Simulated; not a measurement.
# Charge state +1 of H_i (4-fold void) in MgS (F-43m), part 2 of 2

One charge state (+1) of a hydrogen interstitial in MgS (F-43m), run in a cell of 32 host atoms with 1 H put in.

Plane-wave PAW DFT, PBEsol; relaxation and single points of a defect supercell at fixed charge in a uniform background.

So far. Step 2 (Relaxation, PBEsol): Among the atoms that came to bonding distance: S18–H33 1.38 Å (from 2.83).

## 3. Levels and charges at this geometry

Level of this step: plane-wave PAW DFT, PBEsol; single point of a charged defect supercell on the structure relaxed with PBEsol.

Defect states can disperse in a cell of this size, so the energy is taken again at a 2×2×2 shifted mesh, on the relaxed structure. This run also reports how far each state near the gap is spread.

The sampling is now a 2×2×2 shifted mesh.

Input file qp1.point/input.yaml:

```yaml
crystal:
  checkpoint: "../qp1.relax_smeared.run"
  host: checkpoint
total_charge: 1
basis:
  ecutwfc: 420
  xc_grid: 2
hamiltonian:
  xc: pbesol
kpoints:
  mp_grid: { grid: [2, 2, 2], shift: [0.5, 0.5, 0.5] }
scf:
  occupations: { method: fermi_dirac, width: 0.01 }
  max_iter: 100
output:
  forces: true
  eigenvalues: true
  charged_corrections:
    epsilon: 4.14
    static_epsilon: 6.69
    defect_position: [0.25, 0.250001, 0.25]
  eigenstates: { localisation: true }
  populations: true
  band_densities: [{ bands: [v1, v1] }, { bands: [c1, c1] }]
  write_density: true
  write_potential: true
  volumetric_format: npy
checkpoint:
  read: "../qp1.relax_smeared.run"
  write: "../qp1.point.run"
  compress: false
  write_wavefunctions: false
  write_every: 100000
```

On the command line:

```sh
dft run input.yaml --threads 4 --pin off --max-ram 7536MiB --backend cpu --events-out ev --progress --plain --runs-dir out
```

Numbers of over 12 decimals in the logs are rounded to 6 here.

Output:

```text
[...]
crystal.checkpoint: the structure is that of <dir>, a `relax` run, at its step 22: its result, under pbesol at a charge of 1 e; 33 atoms read, 0 with a starting moment; crystal.structure_sha256 for this input is
[...]
Crystal: 33 atoms, lattice volume = 722.036 Å³
Basis set: ecut = 420 eV, 14171 PW (Γ), exchange–correlation on 144×144×144 points (8 copies of the dense FFT grid, shifted against one another)
Bands: 161, of which v1, the nominal top of the filled ones, is band 128 counted from 1 (127 counted from 0)
Symmetry: 1 space group operations
[...]
k-points: 4 of 8 (time reversal used)
[...]
iter 1 solved again at ethr=7.72e-6 eV; its pass at ethr=3.10e-3 eV (dr2=1.98e-2 eV) is discarded
[...]
SCF iter   6: F=-44815.743616 eV  HF=-44815.743616 eV  |F-HF|=2.96e-8  |Δ(HF+E_count)|=   1.02e-6  Δρ=1.63e-6  dr2=1.81e-8  ethr=3.91e-11  ⟨swp⟩=17.0  Hψ=5450  notcnv=0
SCF 1 converged in 6 iterations: F = -44815.743616 eV  dr2 = 1.81e-8
[...]
SCF converged after 6 iterations
Free energy (F): -44815.743616 eV
[...]
Internal energy: -44815.743616 eV  (E = F + TS)
E sigma→0 (E₀):  -44815.743616 eV
Fermi energy:    4.993063 eV
[...]
--- Forces (eV/Å), atoms counted from 1 ---
  atom   1  Mg     0.00592609     0.00659989     0.00599853
  atom   2  Mg     0.00642368    -0.00739789    -0.00674245
  [... 3 atoms left out ...]
  atom   6  Mg     0.00135982    -0.00128322     0.00445065
  atom   7  Mg    -0.00580838    -0.00747759     0.00695700
  [... 2 atoms left out ...]
  atom  10  Mg    -0.00723221     0.00696802    -0.00113317
  [... 6 atoms left out ...]
  atom  17  S      0.00781800     0.00907761    -0.01724518
  atom  18  S      0.05824021    -0.05624505     0.05898895
  [... 2 atoms left out ...]
  atom  21  S      0.00055090     0.00428449     0.00064181
  [... 1 atom left out ...]
  atom  23  S     -0.00921702    -0.00783377    -0.01755764
  [... 3 atoms left out ...]
  atom  27  S     -0.00461576     0.00035955    -0.00004549
  [... 5 atoms left out ...]
  atom  33  H     -0.02822295     0.02737547    -0.02808734
  max |Σ_I F_I| component: 1.56e-6 eV/Å
--- Charged-cell corrections in eV (Makov–Payne, q = +1.000 e, ε = 4.140 of the electrons, 6.690 with the ions) ---
[...]
E_corr1          = +0.559932  (monopole, q²α_M/2εL)
  F Makov-Payne    = n/a  (the rows are of the electrons' constant alone; dft place-levels tells what screens the charge)
[...]
--- Band table (eV) ---
[...]
[... further k-points left out ...]
--- Löwdin populations: 33 sites ---
  site symbol       q [e]
     0     Mg      8.5842
     1     Mg      8.5841
  [... 3 atoms left out ...]
     5     Mg      8.5868
     6     Mg      8.5842
  [... 2 atoms left out ...]
     9     Mg      8.5912
  [... 6 atoms left out ...]
    16      S      7.2682
    17      S      6.7722
  [... 2 atoms left out ...]
    20      S      7.2654
  [... 1 atom left out ...]
    22      S      7.2682
  [... 3 atoms left out ...]
    26      S      7.2652
  [... 5 atoms left out ...]
    32      H      0.8578
  spilling = 0.007705 (of n_electrons = 256.000000)
--- Band densities, each state counted as filled ---
  window                                       electrons  max residual (eV)  cut levels
  bands: [v1, v1]                               2.000000             1.0e-9           0
  bands: [c1, c1]                               2.000000             1.8e-4           0
```

Run time: 14 s. Hardware: 4 threads of AMD EPYC 9R14 (Zen 4), shared host; peak memory 2.3 GiB.

The column dr2 measures how far the density is from self-consistency, as an energy; F and HF (Harris–Foulkes) agree once it is small.

Under PBEsol at a 2×2×2 shifted mesh the largest force component on this structure is 0.06 eV/Å.

From eigenstates.tsv, first k-point; energies on the run's zero. The participation number counts the atoms that a state is spread over, of 33; bands count from 0.

```tsv
spin	band	energy (eV)	occupation	participation	largest share on	share
both	122	2.905	2.00	17.9	S29	0.10
both	123	2.971	2.00	14.4	S20	0.12
both	124	2.971	2.00	14.4	S26	0.12
both	125	2.996	2.00	14.9	S20	0.14
both	126	2.996	2.00	14.9	S28	0.11
both	127	2.998	2.00	17.7	S28	0.08
both	128	6.979	0.00	7.1	Mg14	0.23
both	129	7.821	0.00	14.7	Mg14	0.18
both	130	7.948	0.00	26.5	Mg2	0.07
both	131	7.998	0.00	26.8	Mg2	0.06
both	132	7.998	0.00	26.8	Mg1	0.08
```

Under PBEsol at the first k-point of a 2×2×2 shifted mesh, the highest filled state is spread over 18 of 33 atoms, and the lowest empty one, 3.98 eV above it, is spread over 7 of 33 atoms.

Valence electrons by atom (Löwdin), nearest atoms first, with the excess over far atoms of the same element, which can also hold differences between inequivalent host sites (the log counts sites from 0):

```tsv
atom	distance from the centre (Å)	electrons	excess
H33	2.23	0.858	-
Mg10	2.44	8.591	0.005
Mg1	2.50	8.584	-0.002
Mg7	2.50	8.584	-0.002
Mg6	2.52	8.587	0.001
S18	2.59	6.772	-0.495
S21	2.80	7.265	-0.001
S27	2.80	7.265	-0.002
```

Smooth density of the highest filled band in the ac plane at fractional y = 0.250, through the centre, with atoms of Mg and S and H within 0.45 Å of it.

Values in units of 1e-2 Å⁻³, 13 rows by 16 columns, each cell a mean:
```
0.1 0.1 0.0 0.0 0.0 0.0 0.0 0.0 0.0 0.0 0.0 0.0 0.0 0.0 0.0 0.1
0.0 0.0 0.1 0.1 0.2 0.4 0.2 0.0 0.0 0.0 0.0 0.0 0.0 0.0 0.0 0.0
0.0 0.1 0.5 0.9 0.5 1.2 0.3 0.0 0.0 0.0 0.0 0.0 0.0 0.0 0.0 0.0
0.0 0.2 0.9 1.1 0.5 0.6 0.1 0.0 0.0 0.0 0.0 0.0 0.0 0.0 0.0 0.1
0.0 0.1 0.3 0.3 0.2 0.1 0.0 0.1 0.1 0.4 0.3 0.0 0.0 0.0 0.0 0.0
0.0 0.0 0.0 0.1 0.1 0.2 0.8 1.3 1.0 2.4 0.7 0.1 0.0 0.0 0.0 0.0
0.0 0.0 0.0 0.1 0.1 0.6 2.6 2.8 1.2 2.1 0.4 0.0 0.0 0.0 0.0 0.0
0.0 0.0 0.0 0.0 0.0 0.4 1.2 0.8 0.4 0.3 0.1 0.0 0.0 0.1 0.1 0.0
0.0 0.0 0.0 0.0 0.0 0.1 0.1 0.1 0.0 0.0 0.2 0.3 0.3 0.7 0.2 0.0
0.0 0.0 0.0 0.0 0.0 0.0 0.0 0.0 0.0 0.2 0.8 1.1 0.4 1.0 0.2 0.0
0.0 0.0 0.0 0.0 0.0 0.0 0.0 0.0 0.0 0.2 0.6 0.5 0.3 0.3 0.1 0.0
0.1 0.1 0.0 0.0 0.0 0.0 0.0 0.0 0.0 0.1 0.1 0.1 0.0 0.0 0.0 0.0
0.1 0.1 0.1 0.0 0.0 0.0 0.0 0.0 0.0 0.0 0.0 0.0 0.0 0.0 0.0 0.1
```
Columns run along a (9.8 Å), rows up along c (9.8 Å). Atoms in or near the plane, at fractional coordinates: Mg at (0.00, 0.74), Mg at (0.25, 0.51), Mg at (0.50, 0.26), Mg at (0.71, 0.01), S at (0.03, 0.01), S at (0.26, 0.76), S at (0.50, 0.51), S at (0.75, 0.26), H at (0.17, 0.01).

Smooth density of the lowest empty band in the ac plane at fractional y = 0.250, through the centre, with atoms of Mg and S and H within 0.45 Å of it.

Ten steps, logarithmic in the rise over the least value, from '_' (0.00 Å⁻³) to '@' (0.38 Å⁻³), each cell a mean:
```
++**--++%%%%**==--..________________::==++**####****--
**++::--++++==--..__________________..--++******++--::
==--....::::::..____________________::==++++++==--__::
::::____________....______________..::--====--::..__::
..__________....::..______________....::----::..____..
________......__..__________________....::::....______
____________..::..__________________..........________
__________..::::..____________________________________
__________..::::....__________________________________
__________........______......________________________
________________________........______________________
________________________..__....______________________
________________________........______....____________
________________________......____..........__________
________________________________..::::::::..__________
______________________________..::::----::__....______
______________________________..::::::--::..--::______
________________________________..........----..______
____________________________________::--====::__......
____......____....________________..--==--....::----::
__::----..__::::::..______________......__::========--
..==++==..==++==--::..__________________::==******++==
::++++--**%%##**==::..________________----++######**++
--==--++@@@@%%**==::..______________--==--**########**
```
Columns run along a (9.8 Å), rows up along c (9.8 Å). Atoms in or near the plane, at fractional coordinates: Mg at (0.00, 0.74), Mg at (0.25, 0.51), Mg at (0.50, 0.26), Mg at (0.71, 0.01), S at (0.03, 0.01), S at (0.26, 0.76), S at (0.50, 0.51), S at (0.75, 0.26), H at (0.17, 0.01).

Electrostatic potential energy in the ac plane at fractional y = 0.250, through the centre, with atoms of Mg and S and H within 0.45 Å of it. With pseudopotentials it is smooth inside the atoms' cores, unlike the true potential.

Ten even steps from '_' (-50 eV) to '@' (9 eV), each cell a mean:
```
--::==##**##@@@@@@@@@@@@@@@@@@@@%%++..__--##%%@@@@##--
++**%%@@@@@@@@@@@@@@@@@@@@@@@@@@%%##****##%%@@@@@@%%**
%%%%@@@@@@@@@@@@@@@@@@@@@@@@@@@@@@%%%%%%@@@@@@@@@@@@%%
%%%%%%@@@@@@##****%%@@@@@@@@@@@@@@@@@@@@@@@@@@@@@@@@%%
--==##%%%%**------**@@@@@@@@@@@@@@@@@@@@@@@@@@@@@@%%**
__..**%%##----==--**@@@@@@@@@@@@@@@@@@@@@@@@@@@@%%**..
__::##%%##------++%%@@@@@@@@@@@@@@@@@@@@@@@@@@@@%%==__
==##%%@@%%**++**%%@@@@@@@@@@@@@@@@@@@@@@@@@@@@@@%%++--
%%%%@@@@@@%%%%%%%%@@@@@@@@@@@@@@@@@@@@@@@@@@@@@@%%%%##
@@@@@@@@@@%%##**##%%@@@@%%##****%%@@@@@@@@@@@@@@@@@@@@
@@@@@@@@%%##::..--##%%%%++------##@@@@@@@@@@@@@@@@@@@@
@@@@@@@@%%--____::##%%**--==----%%@@@@@@@@@@@@@@@@@@@@
@@@@@@@@##--__..++%%%%**------**@@@@@@@@@@@@@@@@@@@@@@
@@@@@@@@%%##**##%%@@@@##**++##%%@@@@@@@@@@@@@@@@@@@@@@
@@@@@@@@@@%%%%@@@@@@@@@@%%%%%%%%@@@@@@@@@@@@@@@@@@@@@@
@@@@@@@@@@@@@@@@@@@@@@@@%%##**##%%@@@@%%**++##%%@@@@@@
@@@@@@@@@@@@@@@@@@@@@@%%++..__--##%%%%==----==%%@@@@@@
@@@@@@@@@@@@@@@@@@@@%%##::____--%%%%++--==--==%%@@@@@@
@@@@@@@@@@@@@@@@@@@@%%##::..::##%%%%++------##@@@@@@@@
@@@@@@@@@@@@@@@@@@@@@@%%****##%%@@@@##****##@@@@@@@@@@
@@@@@@@@@@@@@@@@@@@@@@@@%%%%@@@@@@@@@@%%%%%%@@@@@@@@@@
##****##@@@@@@@@@@@@@@@@@@@@@@@@@@@@%%##**##%%@@@@@@@@
--::--++##**%%@@@@@@@@@@@@@@@@@@@@##==....++%%@@@@%%**
--==::++::::%%@@@@@@@@@@@@@@@@@@%%++______++%%@@@@##--
```
Columns run along a (9.8 Å; values clipped at the 3rd and 97th percentile), rows up along c (9.8 Å). Atoms in or near the plane, at fractional coordinates: Mg at (0.00, 0.74), Mg at (0.25, 0.51), Mg at (0.50, 0.26), Mg at (0.71, 0.01), S at (0.03, 0.01), S at (0.26, 0.76), S at (0.50, 0.51), S at (0.75, 0.26), H at (0.17, 0.01).

From the caveats of place-levels on the PBEsol run of this state at a 2×2×2 shifted mesh, each cut to its opening words:

- charge +1: it parts from the run at its places by a charge that spreads by about 2 Å along one vector (1.4 Å or more is wide), by its potential at epsilon 4.14, taken for [...]

## 4. Outcome

| Property | Result |
| --- | --- |
| charge | +1 |
| total moment | none, the run has no spin polarisation |
| energy gained in the first finished relaxation of this state as set up | 2.93 eV, from the start as set up |
| largest displacement from the places given at the start | 2.24 Å |
| neighbours of H33 | S 1.38, Mg 2.63, Mg 2.63, Mg 2.63, S 2.79, S 2.80, S 2.80 Å |
| highest filled state at the first k-point | spread over 18 of 33 atoms |
| lowest empty state at the first k-point | 3.98 eV above it, spread over 7 of 33 atoms |

What this shows: At charge +1 the cell relaxes by 2.93 eV from its start (a figure that depends in part on that start) in its first finished relaxation; after the last one (PBEsol) atoms stand up to 2.24 Å from the places given at the start; at the first k-point the highest filled state is spread over 18 of 33 atoms and the lowest empty one lies 3.98 eV above it. place-levels (PBEsol) holds charge +1 at 0 μB. The energy fell by 2.931 eV from the randomly displaced start; against the sites as typed, H33 ends farthest off, by 2.24 Å, once the mean shift is taken out. H33 ends 2.23 Å from where it was put, so the defect's name tells the start alone. Against a neutral run at the same places, place-levels reads the difference in charge as wide (2.01 Å where it is widest against the cell, wide from 1.38 Å); the carrier so read can be that of either run. Limits: PBEsol makes the gap too small and tends to spread out bound carriers.

[Logs are printed without paths, hosts, clocks, repeated set-up lines and the standing remarks that a program may print on its own settings, such as how far it seeks lower states.]

[Hosts, paths, dates, database ids (printed as entryN), source tags and the programs' standing remarks are cut or masked in the printed files.]

[A defect's name tells the site on which it was built; relaxed atoms can leave that site.]

[For some hosts the program warned that the k-mesh of the response run may be too coarse for force constants and the static dielectric constant; such warnings are not shown here.]
